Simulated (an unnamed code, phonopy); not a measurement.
# HfS2: free energy at 300 K against volume, fitted and tested on a withheld row

System: HfS2, 1 Hf and 2 S in the cell, space group P-3m1. From the study “Grüneisen parameters and expansion of HfS2 (P-3m1)”.

Method: DFT LDA, scalar-relativistic, plane waves, PAW; PAW set soft_1 (unnamed code). Settings shared by all rows: cutoff 420 eV.

Computed values, one withheld:

```csv
volume (Å³/atom),free energy at 300 K (meV/atom)
20.12,4.32
20.431,?
20.742,0.32
21.053,-0.02
21.364,0.51
21.779,2.27
```

**Question.** Choose a law, fit it, and give the withheld free energy at 300 K (volume = 20.431 Å³/atom).

**Law.** Energy against volume follows the Birch–Murnaghan form, which is a polynomial in the Eulerian strain: second order (which fixes B′ at 4), a parabola in t = (V/21.053)^(−2/3) − 1. In symbols, E = c0 + c1 t + c2 t², with free energy at 300 K in meV/atom.

**Fit.** Least squares on 5 rows gives c0 = -0.038008, c1 = -1.44 and c2 = 4650.32.

```csv
volume (Å³/atom),t,computed,fit,computed − fit
20.12,0.03068,4.32,4.295,0.025
20.742,0.009971,0.32,0.410,-0.090
21.053,0,-0.02,-0.038,0.018
21.364,-0.0097285,0.51,0.416,0.094
21.779,-0.022349,2.27,2.317,-0.047
```

The slope vanishes at t = 1.55e-4, so the minimum lies at V = 21.053 × (1 + t)^(−3/2) = 21.05 Å³/atom. There B = V d²E/dV² = (4/9)(1 + t)² (d²E/dt²) / V = 31.5 GPa.

**Prediction.** At volume = 20.431 Å³/atom, t = 0.020194, so the law predicts 1.829 meV/atom. The computed value is 1.70 meV/atom, 0.129 below the prediction. The row lies between fitted rows, so this is an interpolation. The miss is 2 times the rms residual of the fit, 0.063.

Wall times in the study that this comes from, which may hold more runs than are used here (unnamed code, LDA, HfS2, 3 atoms, cutoff 420 eV), all on 1 × NVIDIA GB200 (shared by up to 2 runs) with 18 threads of Arm Neoverse V2, shared host:

| run | k-mesh | q-mesh | runs | wall time |
| --- | --- | --- | --- | --- |
| SCF | 6×6×4 | – | 1 | 1.2 s |
| cell relaxation | 9×9×6 | – | 8 | 3.2 to 10 s each |
| DFPT phonons | 9×9×6 | 3×3×2 | 6 | 23 to 27 s each |

[Logs are printed without paths, hosts, clocks, repeated set-up lines and the standing remarks that a program may print on its own settings, such as how far it seeks lower states.]

[Hosts, paths, dates, database ids (printed as entryN), source tags and the programs' standing remarks are cut or masked in the printed files.]

[A step with changed settings may run another functional than the one named; its input shows which.]
